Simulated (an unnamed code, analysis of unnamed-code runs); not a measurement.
## V_Si-Sb_Si (−1) in a 216-atom cell of Si (Fd-3m)

Wanted: the geometry of V_Si-Sb_Si at charge −1 in Si (Fd-3m), and the states that it brings. We take a cell of 216 host atoms with 1 site emptied and 1 Sb put on a site of the host.

Method: plane-wave PAW DFT, PBE; relaxation and single points of a defect supercell at fixed charge in a uniform background, in the unnamed code.

## (1) The starting structure

The cell holds 215 atoms: 214 Si and 1 Sb. Cell: a = 16.409 Å, b = 16.409 Å, c = 16.409 Å, α = 90.0°, β = 90.0°, γ = 90.0°. It derives from Si (space group Fd-3m). Nearest the centre at fractional (0.375, 0.375, 0.375): Sb105 at 1.18 Å, Si16 at 2.98 Å, Si108 at 2.98 Å, Si31 at 2.98 Å, Si107 at 2.98 Å, Si78 at 2.98 Å, Si106 at 2.98 Å, Si35 at 4.04 Å. The cell carries charge −1.

Known beforehand: the electronic dielectric constant, 12.98, and the static one, 12.98, computed on the host (DFPT, PBE).

The cell's shortest repeat is 16.4 Å.

The total moment is held at 2 μB.

## (2) Relaxation, PBE

Each atom starts 0.05 Å or so off its site in a random direction: a symmetric start keeps its symmetry, and would miss off-centre moves and Jahn–Teller distortions. Forces are taken at the zone centre alone. The cell holds 1 electron more than the neutral one, with a uniform background that keeps it neutral on the whole. The moment is locked at 2 μB to get this spin state; other moments, where tried, are runs of their own.

qm1_M2.relax_smeared/input.yaml

```yaml
crystal:
  lattice:
    - [5.46982038, 0.0, 0.0]
    - [0.0, 5.46982038, 0.0]
    - [0.0, 0.0, 5.46982038]
  atoms:
    - { symbol: Si, position: [0.0, 0.0, 0.0] }
    - { symbol: Si, position: [0.0, 0.5, 0.5] }
    - { symbol: Si, position: [0.5, 0.0, 0.5] }
    - { symbol: Si, position: [0.5, 0.5, 0.0] }
    - { symbol: Si, position: [0.25, 0.25, 0.25] }
    - { symbol: Si, position: [0.25, 0.75, 0.75] }
    - { symbol: Si, position: [0.75, 0.25, 0.75] }
    - { symbol: Si, position: [0.75, 0.75, 0.25] }
  supercell: [3, 3, 3]
  defects: [{ vacancy: 108 }, { substitution: { at: 104, symbol: Sb } }]
total_charge: -1
basis:
  ecutwfc: 420
  xc_grid: 2
hamiltonian:
  xc: pbe
kpoints:
  mp_grid: { grid: [1, 1, 1] }
magnetization:
  spin_polarized: true
  initial_magnetization: 2
  spin_locking: { lock_magnetization: hard }
scf:
  occupations: { method: fermi_dirac, width: 0.01 }
  max_iter: 60
output:
  forces: true
  charged_corrections:
    epsilon: 12.98
    static_epsilon: 12.98
    defect_position: [0.375, 0.375, 0.375]
relax:
  f_tol: 0.01
  max_steps: 80
  random_displacement: { amplitude: 0.05, seed: 102 }
checkpoint:
  write: "../qm1_M2.relax_smeared.run"
  compress: false
  write_wavefunctions: true
  write_every: 100000
```

Command:

```bash
dft run input.yaml --threads 12 --pin off --max-ram 56524MiB --backend cuda --events-out ev --progress --plain --runs-dir out
```

Numbers of over 12 decimals in the logs are rounded to 6 here.

Log:

```text
Engine: dft, aarch64-unknown-linux-gnu
[...]
Pseudopotential: Si, paw, valence charge 4, recommended cutoff 420 eV (normal), Si.paw
Pseudopotential: Sb, paw, valence charge 15, recommended cutoff 420 eV (normal), Sb.paw
Functional definition: PBE
[...]
Crystal: 215 atoms, lattice volume = 4418.582 Å³
Basis set: ecut = 420 eV, 86407 PW (Γ), exchange–correlation on 240×240×240 points (8 copies of the dense FFT grid, shifted against one another)
Bands: 652, of which v1, the nominal top of the filled ones, is band 436 counted from 1 (435 counted from 0)
[...]
k-points: 1
[...]
Functional: x = pbe(κ = 0.804, μ = 0.219515), c = pbe(β = 0.066725)
[...]
SCF iter   1: F=—  HF=-142534.392947 eV  |F-HF|=—  |Δ(HF+E_count)|=         —  Δρ=1.30e-3 (↑1.30e-3 ↓1.30e-3)  dr2=3.69e-1  dr2_m=4.42e-4  M=2.000 μB ∫|m|=2.286 μB  β_m=0.30  ethr=4.20e-5  ⟨swp⟩=3.0   [...]
preconditioner: auto → Resta (q_TF=auto, 2.082 Å⁻¹)  ε∞=5.4  [insulator: Δε(μ)=0.259 eV  Ē_g=7.796 eV  σ=0.010 eV  W_gap=1.00  n_scr=690 (ndim 8)  ℏωp=16.4 eV  f_vac=0.000  D(μ)=0.00/eV (n_scr^D=0)  ε [...]
spin=Collinear: Resta preconditioning applied to the charge; magnetization (m = ρ↑ − ρ↓) channel mixes plain (no charge-response kernel on spin).
SCF iter   2: F=—  HF=-142534.345681 eV  |F-HF|=—  |Δ(HF+E_count)|=   4.73e-2  Δρ=9.36e-4 (↑9.34e-4 ↓9.36e-4)  dr2=1.70e-1  dr2_m=2.50e-4  M=2.000 μB ∫|m|=2.285 μB  β_m=0.64  ethr=4.20e-5  ⟨swp⟩=1.0   [...]
[...]
SCF 2 converged in 6 iterations: F = -142534.323690 eV  dr2 = 1.02e-5
[...]
SCF 6 converged in 6 iterations: F = -142535.213183 eV  dr2 = 2.62e-8
relax step   6: F+E_penalty+E_count = -142535.21318280 eV  Δ(F+E_penalty+E_count) = -1.104e-3 eV  max|allowed force component| = 6.709e-3 eV/Å  Δτ_max = 0.0054 Å  (6 SCF iters, accepted)
[...]
SCF converged after 6 iterations
[...]
```

The job ended after 18 s (1 × NVIDIA GB200 with 12 threads of Arm Neoverse V2, shared host; peak memory 4.1 GiB).

The steps of the relaxation:

| step | energy less that of the first step (eV) | largest force component (eV/Å) |
| --- | --- | --- |
| 1 | 0.0000 | 2.4032 |
| 3 | -4.1776 | 0.2960 |
| 5 | -4.3295 | 0.0277 |
| 6 | -4.3306 | 0.0067 |

The atoms that moved most (Å, from the sites as typed, ahead of the random displacement):

| atom | dx | dy | dz | length |
| --- | --- | --- | --- | --- |
| Sb105 | 0.289 | 0.293 | 0.289 | 0.503 |
| Si107 | -0.095 | 0.143 | -0.095 | 0.196 |
| Si106 | 0.135 | -0.092 | -0.089 | 0.186 |
| Si108 | -0.089 | -0.092 | 0.134 | 0.185 |
| Si88 | -0.048 | 0.055 | 0.022 | 0.076 |
| Si86 | 0.022 | 0.055 | -0.048 | 0.076 |
| Si40 | 0.053 | -0.048 | 0.020 | 0.074 |
| Si102 | 0.020 | -0.047 | 0.053 | 0.074 |

The largest force component ends at 0.0067 eV/Å, within the tolerance of 0.01 eV/Å. The energy fell by 4.33 eV, counted from the randomly displaced start.

Neighbours of the ideal centre at the end:

| atom | distance (Å) |
| --- | --- |
| Sb105 | 0.681 |
| Si107 | 2.820 |
| Si108 | 2.827 |
| Si106 | 2.827 |
| Si78 | 3.036 |
| Si16 | 3.036 |
| Si31 | 3.038 |
| Si102 | 3.981 |
| Si88 | 3.981 |
| Si40 | 3.981 |
| Si86 | 3.982 |
| Si103 | 3.984 |
| Si39 | 3.985 |

## (3) Levels and charges at this geometry

This run also reports how far each state near the gap is spread, and the spin density at the nuclei.

qm1_M2.point/input.yaml

```yaml
crystal:
  checkpoint: "../qm1_M2.relax_smeared.run"
  host: checkpoint
total_charge: -1
basis:
  ecutwfc: 420
  xc_grid: 2
hamiltonian:
  xc: pbe
kpoints:
  mp_grid: { grid: [1, 1, 1] }
magnetization:
  spin_polarized: true
  initial_magnetization: 2
  spin_locking: { lock_magnetization: hard }
scf:
  occupations: { method: fermi_dirac, width: 0.01 }
  max_iter: 60
output:
  forces: true
  eigenvalues: true
  charged_corrections:
    epsilon: 12.98
    static_epsilon: 12.98
    defect_position: [0.375, 0.375, 0.375]
  eigenstates: { localisation: true }
  populations: true
  efg: {}
  band_densities: [{ bands: [v1, v1] }, { bands: [c1, c1] }]
  write_density: true
  write_potential: true
  volumetric_format: npy
checkpoint:
  read: "../qm1_M2.relax_smeared.run"
  write: "../qm1_M2.point.run"
  compress: false
  write_wavefunctions: false
  write_every: 100000
```

Log:

```text
crystal.checkpoint: the structure is that of <dir>, a `relax` run, at its step 6: its result, under pbe at a charge of -1 e; 215 atoms read, 0 with a starting moment; crystal.structure_sha256 for this [...]
Sb: output.efg is read without spin–orbit coupling, which moves field gradients at and beside such atoms by some per cent and up to a factor of two; PAW files take it under magnetization.noncollinear  [...]
[...]
Crystal: 215 atoms, lattice volume = 4418.582 Å³
Basis set: ecut = 420 eV, 86407 PW (Γ), exchange–correlation on 240×240×240 points (8 copies of the dense FFT grid, shifted against one another)
Bands: 652, of which v1, the nominal top of the filled ones, is band 436 counted from 1 (435 counted from 0)
[...]
SCF iter   2: F=-142535.213183 eV  HF=-142535.213183 eV  |F-HF|=7.28e-10  |Δ(HF+E_count)|=  6.69e-10  Δρ=1.61e-7 (↑1.37e-7 ↓1.61e-7)  dr2=7.78e-9  dr2_m=1.93e-10  M=2.000 μB ∫|m|=2.225 μB  ethr=3.02e- [...]
SCF 1 converged in 2 iterations: F = -142535.213183 eV  dr2 = 7.78e-9
[...]
SCF converged after 2 iterations
[...]
Magnetization: 2.0000 μB (437.0000 up, 435.0000 down)
Absolute magnetization: 2.2296 μB (∫|ρ↑−ρ↓|, with the PAW one-centre terms)
[...]
spilling = 0.009162 (of n_electrons = 872.000000)
--- Band densities, each state counted as filled ---
[...]
```

The job ended after 19 s (1 × NVIDIA GB200 with 12 threads; peak memory 3.8 GiB; 2.5 min of CPU time).

States next to the filling edge at the first k-point, on the run's own zero (eigenstates.tsv). The participation number counts the atoms that a state is spread over, of 215; bands count from 0.

| spin | band | energy (eV) | occupation | participation | largest share on | share |
| --- | --- | --- | --- | --- | --- | --- |
| down | 429 | 5.494 | 1.00 | 137.5 | Si31 | 0.02 |
| down | 430 | 5.494 | 1.00 | 138.9 | Si86 | 0.02 |
| down | 431 | 5.894 | 1.00 | 154.7 | Sb105 | 0.03 |
| down | 432 | 5.919 | 1.00 | 183.1 | Si107 | 0.02 |
| down | 433 | 5.919 | 1.00 | 182.3 | Si108 | 0.02 |
| down | 434 | 6.300 | 1.00 | 31.8 | Sb105 | 0.11 |
| down | 435 | 6.668 | 0.00 | 18.9 | Si106 | 0.15 |
| down | 436 | 6.668 | 0.00 | 19.4 | Si107 | 0.19 |
| down | 437 | 6.742 | 0.00 | 170.2 | Si1 | 0.01 |
| down | 438 | 6.742 | 0.00 | 172.5 | Si1 | 0.01 |
| down | 439 | 6.744 | 0.00 | 179.0 | Si1 | 0.01 |
| up | 431 | 5.851 | 1.00 | 108.7 | Sb105 | 0.05 |
| up | 432 | 5.875 | 1.00 | 134.5 | Si108 | 0.04 |
| up | 433 | 5.876 | 1.00 | 136.8 | Si107 | 0.05 |
| up | 434 | 6.202 | 1.00 | 41.8 | Sb105 | 0.10 |
| up | 435 | 6.380 | 1.00 | 19.2 | Si108 | 0.15 |
| up | 436 | 6.385 | 1.00 | 19.2 | Si107 | 0.19 |
| up | 437 | 6.739 | 0.00 | 174.0 | Si1 | 0.01 |
| up | 438 | 6.739 | 0.00 | 175.5 | Si1 | 0.01 |
| up | 439 | 6.741 | 0.00 | 179.7 | Si1 | 0.01 |
| up | 440 | 6.744 | 0.00 | 166.7 | Si214 | 0.01 |
| up | 441 | 6.744 | 0.00 | 166.8 | Si199 | 0.01 |

Under PBE at the zone centre alone, the highest filled state is spin up, spread over 19 of 215 atoms, and the lowest empty one, 0.28 eV above it, is spin down, spread over 19 of 215 atoms.

The largest moments in the atoms' spheres: Si108 0.14, Si106 0.13, Si107 0.13, Si86 0.02, Si88 0.02, Si40 0.02 μB.

Isotropic hyperfine couplings from the contact spin densities (Fermi contact term with core polarisation, no dipolar part), the largest:

| atom | isotope | distance from the centre (Å) | contact spin density (e/Å³) | A (MHz) |
| --- | --- | --- | --- | --- |
| Si107 | 29Si | 2.82 | 2.51 | -165.4 |
| Si108 | 29Si | 2.83 | 2.50 | -164.6 |
| Si106 | 29Si | 2.83 | 2.50 | -164.6 |
| Sb105 | 121Sb | 0.68 | -0.601 | -47.9 |
| Si122 | 29Si | 6.19 | 0.134 | -8.8 |
| Si59 | 29Si | 6.19 | 0.134 | -8.8 |
| Si169 | 29Si | 6.20 | 0.133 | -8.7 |
| Si44 | 29Si | 6.20 | 0.132 | -8.7 |
| Si153 | 29Si | 6.20 | 0.130 | -8.5 |
| Si92 | 29Si | 6.20 | 0.130 | -8.5 |

From the caveats of place-levels on the PBE run of this state at the zone centre alone, each cut to its opening words:

- charge −1 (2 μB): its only k-point is the zone centre, where a defect's energies can be off by tenths of an eV or more

## (4) Summary of results

- charge: −1
- total moment: 2.00 μB, locked in the input
- energy gained in the first finished relaxation of this state as set up: 4.33 eV, from the randomly displaced start
- largest displacement from the ideal sites: 0.50 Å
- atoms nearest to the centre: Sb 0.68, Si 2.82, Si 2.83, Si 2.83, Si 3.04, Si 3.04, Si 3.04 Å
- correction by place-levels, image charge and alignment (PBE): 0.10 eV
- highest filled state at the first k-point: spin up, spread over 19 of 215 atoms
- lowest empty state at the first k-point: 0.28 eV above it, spin down, spread over 19 of 215 atoms
- largest contact hyperfine coupling: -165 MHz (29Si, Si107)

**Reading.** At charge −1 the cell relaxes by 4.33 eV from its start (a figure that depends in part on that start) in its first finished relaxation; after the last one (PBE) atoms stand up to 0.50 Å from the ideal sites; at the first k-point the highest filled state is spread over 19 of 215 atoms and the lowest empty one lies 0.28 eV above it. place-levels (PBE) holds charge −1 at 2 μB (lowest) and 0 μB (0.02 eV over the lowest), and puts (0/−1) at 0.56 eV above the valence top, with a gap of 0.60 eV. The energy fell by 4.331 eV from the randomly displaced start; against the sites as typed, Sb105 ends farthest off, by 0.50 Å. Against a neutral run at the same places, place-levels reads the difference in charge as narrow (2.78 Å where it is widest against the cell, wide from 2.84 Å); the carrier so read can be that of either run. Keep in mind: PBE makes the gap too small and tends to spread out bound carriers; spin–orbit coupling, which can matter with heavy atoms, is left out.

[Logs are printed without paths, hosts, clocks, repeated set-up lines and the standing remarks that a program may print on its own settings, such as how far it seeks lower states.]

[Hosts, paths, dates, database ids (printed as entryN), source tags and the programs' standing remarks are cut or masked in the printed files.]

[A defect's name tells the site on which it was built; relaxed atoms can leave that site.]

[For some hosts the program warned that the k-mesh of the response run may be too coarse for force constants and the static dielectric constant; such warnings are not shown here.]
